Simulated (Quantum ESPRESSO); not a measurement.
# Energy-loss spectra of CsBr at finite momentum, part 2 of 2

What would EELS show for CsBr at finite q? The cell comes from an older database entry, whose edges can differ from later determinations, mostly by under a per cent.

Quantum ESPRESSO 7.5; DFT, PBE, plane waves with norm-conserving potentials (PseudoDojo), scalar-relativistic, Liouville-Lanczos linear response at finite momentum transfer.

So far. Step 2 (Ground state): There is a gap, 4.53 eV on this mesh (points off the mesh can give less).

The database entry behind the starting cell differs from later determinations by our own check (0.1 to 0.3 % short, probably kX units), so it need not match the best structure at ambient conditions.

## Step 4: Loss function, TDDFT (continued)

|q| = 0.30 Å⁻¹. The momentum lies along (1.00, 0.00, 0.00); sum at mesh points, not converged in k. Loss function −Im 1/ε(q,E), q = 0.30 Å⁻¹ against energy loss; read off at these points:

```
energy loss (eV)  loss function −Im 1/ε(q,E), q = 0.30 Å⁻¹
               0                                         0
               1                                   0.00176
               2                                   0.00373
               3                                   0.00622
               4                                   0.00993
               5                                    0.0173
               6                                    0.0513
               7                                     0.165
               8                                     0.256
               9                                     0.323
              10                                     0.366
              11                                     0.392
              12                                     0.412
              13                                     0.438
              14                                     0.478
              15                                     0.539
              16                                     0.628
              17                                     0.748
              18                                     0.893
              19                                      1.04
              20                                      1.17
              21                                      1.24
              22                                      1.26
              23                                      1.24
              24                                      1.16
              25                                      1.03
              26                                     0.887
              27                                     0.746
              28                                     0.628
              29                                     0.535
              30                                     0.464
              31                                     0.407
              32                                     0.356
              33                                     0.308
              34                                     0.260
              35                                     0.216
              36                                     0.179
              37                                     0.150
              38                                     0.128
              39                                     0.113
              40                                     0.101
```

The loss function −Im 1/ε(q,E), q = 0.30 Å⁻¹ has its highest peak at 22 eV.

## Step 5: Loss function, RPA

File eels.in:

```
&lr_input
  prefix = 'x'
  outdir = './tmp'
  restart = .false.
/
&lr_control
  calculator = 'lanczos'
  itermax = 300
  q1 = 0.20464
  q2 = 0.0
  q3 = 0.0
  approximation = 'RPA_with_CLFE'
  pseudo_hermitian = .true.
/
```

File spectrum.in:

```
&lr_input
  prefix = 'x'
  outdir = './tmp'
  eels = .true.
  itermax0 = 300
  itermax = 20000
  extrapolation = 'osc'
  epsil = 0.02205
  units = 1
  start = 0.0
  end = 40
  increment = 0.08
/
```

Started as:

```bash
mpirun -n 4 turbo_eels.x -nk 4 -in eels.in
turbo_spectrum.x -in spectrum.in
```

The program printed:

```text
[banner, memory and clock lines left out]

     IMPORTANT: XC functional enforced from input :
     Exchange-correlation= PBE
                           (   1   4   3   4   0   0   0)
     Any further DFT definition will be discarded

     G-vector sticks info

     I. Timrov, N. Vast, R. Gebauer, and S. Baroni,
     Electron energy loss and inelastic x-ray scattering cross sections
     from time-dependent density-functional perturbation theory
     Phys. Rev. B 88, 064301 (2013); ibid. 91, 139901 (2015).

     I. Timrov, N. Vast, R. Gebauer, and S. Baroni,
[...]
Lanczos iteration:    299
     alpha(00000299)=  0.000000
     beta (00000299)= 35.196008
     gamma(00000299)= 35.196008
     z1=       1  0.000000000000000E+00  0.000000000000000E+00

     Lanczos iteration:    300
     alpha(00000300)=  0.000000
     beta (00000300)= 35.876712
     gamma(00000300)= 35.876712
     z1=       1 -0.458314182573460E-02  0.165223606847345E-15
     End of Lanczos iterations

     Finished linear response calculation...

                                        0.00s GPU  (     150 calls)
                                        0.00s GPU  (    1200 calls)

     US routines

     EELS routines
                                        0.00s GPU  (     150 calls)
```

Run time: 93 s. Hardware: 4 MPI ranks of Arm Neoverse V1, shared host; peak memory 0.14 GiB; 6.2 min of CPU time.

This step gave:

| Quantity | Value |
| --- | --- |
| f-sum rule violated by | 5.89 % |
| centre of weight of the strongest loss peak in the window | 22.41 eV |

|q| = 0.30 Å⁻¹. The momentum lies along (1.00, 0.00, 0.00); sum at mesh points, not converged in k. Loss function −Im 1/ε(q,E), q = 0.30 Å⁻¹ against energy loss; read off at these points:

energy loss (eV), loss function −Im 1/ε(q,E), q = 0.30 Å⁻¹ and a bar:
```
      0.0       0.00 
      2.0       0.00 
      4.0       0.01 
      6.0       0.04 #
      8.0       0.24 #######
     10.0       0.36 ##########
     12.0       0.42 ############
     14.0       0.48 ##############
     16.0       0.61 #################
     18.0       0.80 #######################
     20.0       0.96 ###########################
     22.0       1.04 ##############################
     23.1       1.05 ##############################
     24.0       1.04 ##############################
     26.0       0.89 #########################
     28.0       0.67 ###################
     30.0       0.51 ##############
     32.0       0.41 ############
     34.0       0.32 #########
     36.0       0.23 #######
     38.0       0.17 #####
     40.0       0.13 ####
```

The centre of weight of the strongest loss peak goes from 22.0 to 22.4 eV, at about the same cost.

## Step 6: Results

| Quantity | Value |
| --- | --- |
| centre of weight of the strongest loss peak in the window (loss function, TDDFT, q = 0.30 per Å) | 22.0 eV |
| centre of weight of the strongest loss peak in the window (loss function, RPA, q = 0.30 per Å) | 22.4 eV |

The centre of weight of the loss peak moves in “loss function, RPA” (+2 %). At q = 0.30 Å⁻¹ the loss function has distinct maxima near 22.0 eV. Heights and fine structure depend on the k-mesh and the broadening typed, and on the length of the Lanczos chain. Spin-orbit coupling is left out although heavy atoms are present. The window ends at 40 eV, and stronger loss can lie above it. Excitons are missing, and the PBE gap shifts the onset of loss.

[Machine, clock, banner and «Message from routine» lines are left out of the logs.]

[Logs are printed without paths, hosts, clocks, repeated set-up lines and the standing remarks that a program may print on its own settings, such as how far it seeks lower states.]

[Hosts, paths, dates, database ids (printed as entryN), source tags and the programs' standing remarks are cut or masked in the printed files.]
